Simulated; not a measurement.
**Starting-point dependence of the GW gap of NH4Br (P-43m)**

How much of the starting functional survives in the G0W0 gap of NH4Br (P-43m)?

Program: an electronic-structure code. Level of theory: G0W0 on several functionals, plane waves, PAW. Results are calculated unless marked as measured.

Report form: the programs' logs are mostly left out.

In doubt: masses and optical values from hybrid runs of this build are listed as unsure (step 4), which bears on the screening that GW takes from such a start.

## Step 1: Set-up

It takes space group P-43m (No. 215, cubic). The conventional cell has a = 4.000 Å, b = 4.000 Å, c = 4.000 Å, α = 90.00°, β = 90.00°, γ = 90.00°. H has 1 N at 1.03 Å nearest. Nearest to Br lie 4 H at 2.44 Å. Nearest to N lie 4 H at 1.03 Å. Farther neighbours and most contacts between anions are not listed.

The cell and positions come from the Crystallography Open Database and are kept as given unless a step says otherwise. The default PAW set here is soft_2. Its files were made with PBE.

## Step 2: G0W0 on LDA

Now the one-shot GW correction: screening in the RPA, then the self-energy of the levels asked for.

This step: G0W0 on LDA, plane waves, PAW.

Contents of input.yaml:

```yaml
crystal:
  lattice:
    - [4.0, 0.0, 0.0]
    - [0.0, 4.0, 0.0]
    - [0.0, 0.0, 4.0]
  atoms:
    - { symbol: H, position: [0.148, 0.148, 0.148] }
    - { symbol: H, position: [0.148, 0.852, 0.852] }
    - { symbol: H, position: [0.852, 0.852, 0.148] }
    - { symbol: H, position: [0.852, 0.148, 0.852] }
    - { symbol: Br, position: [0.5, 0.5, 0.5] }
    - { symbol: "N", position: [0.0, 0.0, 0.0] }
kpoints:
  mp_grid: { grid: [4, 4, 4] }
hamiltonian:
  xc: lda
scf:
  occupations: { method: fixed }
gw:
  n_empty_bands: 411
  ecut_chi: 200.0
  qp_bands: [v2, c2]
  qp_kpoints: band_edges
  screening: { model: contour_deformation }
```

Launch:

```bash
$ dft run input.yaml --threads 3 --pin off --max-ram 64512MiB --backend cuda --events-out ev --progress --plain --runs-dir out --devices 1 --max-vram 24GiB  # rebuilt from the run's record
```

The job ended after 8.6 s (1 × NVIDIA H100 80GB HBM3 (shared by 3 runs) with 3 threads of AMD EPYC 7R13 (Zen 3), shared host; peak memory 1.4 GiB).

Numbers from this step:

| Property | Result |
| --- | --- |
| bands summed | 419 |
| RPA ε∞ on this mesh (eigenvalues) | 3.045, 3.045, 3.045 |
| plane waves in the screening matrix | 437 |
| q-points in the mesh | 64 |
| G0W0 gap on the mesh | 6.492 eV |
| k of the valence top | 0, -0.5, -0.5 |
| k of the conduction bottom | 0, 0, 0 |
| starting gap on the mesh | 3.930 eV |
| Z at the valence top | 0.7939 |
| Z at the conduction bottom | 0.8377 |
| least direct G0W0 gap on the computed points | 6.570 eV |

The gap on the mesh goes from 3.93 eV to 6.49 eV, a correction of +2.56 eV. Between the two edge states, bare exchange in place of the xc potential would open the gap by 8.15 eV, and correlation takes back 5.59 eV.

## Step 3: G0W0 on PBE

The same correction from a different start measures what one shot leaves open.

This step: G0W0 on PBE, plane waves, PAW.

Changes to input.yaml since step 2:

```diff
@@ -15,3 +15,3 @@
 hamiltonian:
-  xc: lda
+  xc: pbe
 scf:
```

Elapsed: 16 s, on 1 × NVIDIA H100 80GB HBM3 (shared by 3 runs) with 3 threads; peak memory 1.4 GiB; 16 s of CPU time.

This step gave:

| Property | Result |
| --- | --- |
| bands summed | 419 |
| RPA ε∞ on this mesh (eigenvalues) | 2.906, 2.906, 2.906 |
| plane waves in the screening matrix | 437 |
| q-points in the mesh | 64 |
| G0W0 gap on the mesh | 6.667 eV |
| k of the valence top | 0, -0.5, -0.5 |
| k of the conduction bottom | 0, 0, 0 |
| starting gap on the mesh | 4.221 eV |
| Z at the valence top | 0.7985 |
| Z at the conduction bottom | 0.8416 |
| least direct G0W0 gap on the computed points | 6.747 eV |

Against the run with 4×4×4 mesh, 411 empty bands, screening to 200 eV on LDA, the gap moves by +0.17 eV, while the start moved by +0.29 eV.

## Step 4: G0W0 on HSE06

This step: G0W0 on HSE06, plane waves, PAW.

Changes to input.yaml since step 3:

```diff
@@ -15,3 +15,3 @@
 hamiltonian:
-  xc: pbe
+  xc: hse06
 scf:
```

Wall time 18 s (1 × NVIDIA H100 80GB HBM3 (shared by 3 runs) with 3 threads); peak memory 1.6 GiB; 21 s of CPU time.

Numbers from this step:

- bands summed: 419
- RPA ε∞ on this mesh (eigenvalues): 2.567, 2.567, 2.567
- plane waves in the screening matrix: 437
- G0W0 gap on the mesh: 7.222 eV
- k of the valence top: 0, -0.5, -0.5
- k of the conduction bottom: 0, 0, 0
- starting gap on the mesh: 5.452 eV
- least direct G0W0 gap on the computed points: 7.310 eV

Against the run with 4×4×4 mesh, 411 empty bands, screening to 200 eV on PBE, the gap moves by +0.55 eV, while the start moved by +1.23 eV.

## Step 5: Side by side

All on the 4×4×4 mesh with 411 empty bands and screening to 200 eV. Times are wall times on 1 × NVIDIA H100 80GB HBM3 (shared by 3 runs) with 3 threads of AMD EPYC 7R13 (Zen 3), shared host, good to a factor of about two.

```tsv
start	starting gap (eV)	shift (eV)	G0W0 gap (eV)	RPA ε∞ (harmonic mean)	Z (valence, conduction)	time
LDA	3.93	+2.56	6.49	3.05	0.79, 0.84	8.6 s
PBE	4.22	+2.45	6.67	2.91	0.80, 0.84	16 s
HSE06	5.45	+1.77	7.22	2.57	0.83, 0.86	18 s
```

How the two edges are built up, in eV (the quasiparticle level is the starting level plus Σx plus Σc less Vxc):

```tsv
run	edge	start	Σx	Σc	Vxc	Z	QP
LDA	valence top	0.90	-19.64	1.95	-16.15	0.79	-0.63
LDA	conduction bottom	4.83	-6.40	-3.64	-11.07	0.84	5.86
PBE	valence top	1.18	-19.65	1.97	-15.91	0.80	-0.59
PBE	conduction bottom	5.40	-6.33	-3.55	-10.57	0.84	6.08
HSE06	valence top	0.36	-19.66	1.65	-16.75	0.83	-0.90
HSE06	conduction bottom	5.81	-6.10	-3.37	-9.98	0.86	6.32
```

For a hybrid start, Vxc holds its share of exact exchange.

## Step 6: Outcome

```
G0W0@LDA     : 6.49 eV (start 3.93 eV)
G0W0@PBE     : 6.67 eV (start 4.22 eV)
G0W0@HSE06   : 7.22 eV (start 5.45 eV)
known limits : not at the basis limit; no spin-orbit coupling; coarse k mesh
```

The starting gaps span 1.52 eV and the G0W0 gaps 0.73 eV. Between LDA and HSE06, 0.73 eV of the 1.52 eV survives, 48 %. HSE06 screens less than LDA (ε∞ 2.57 against 3.05). Of the 0.73 eV by which its G0W0 gap is higher, the correlation part gives +0.57 eV, and exchange with the one-particle terms, which follow the orbitals, +0.16 eV. The smallest correction, +1.77 eV, is on HSE06, the start nearest to reproducing itself. Bands and cutoff are finite, so the gap is not at the basis limit. The miss can reach some tenths of an eV and take either sign; the mesh is an error of its own. The 4×4×4 mesh is coarse for this cell (its supercell is 16 Å along the shortest edge). The RPA ε∞ on it, from the LDA start, is 3.05; such meshes misread the long-range screening, most where the gap is narrow. The many-body steps are scalar-relativistic: spin-orbit coupling is not in them.

[Paths, hosts, dates, memory and timing lines, banners, echoed tables and standing remarks are left out of the program output.]

[Logs are printed without paths, hosts, clocks, repeated set-up lines and the standing remarks that a program may print on its own settings, such as how far it seeks lower states.]

[Runs of the session that timed out or met a known fault of the program may be left out.]

[Cells called generated may have been cut or substituted from an entry of the Crystallography Open Database or the Materials Project.]

[Hosts, paths, dates, database ids (printed as entryN), source tags and the programs' standing remarks are cut or masked in the printed files.]
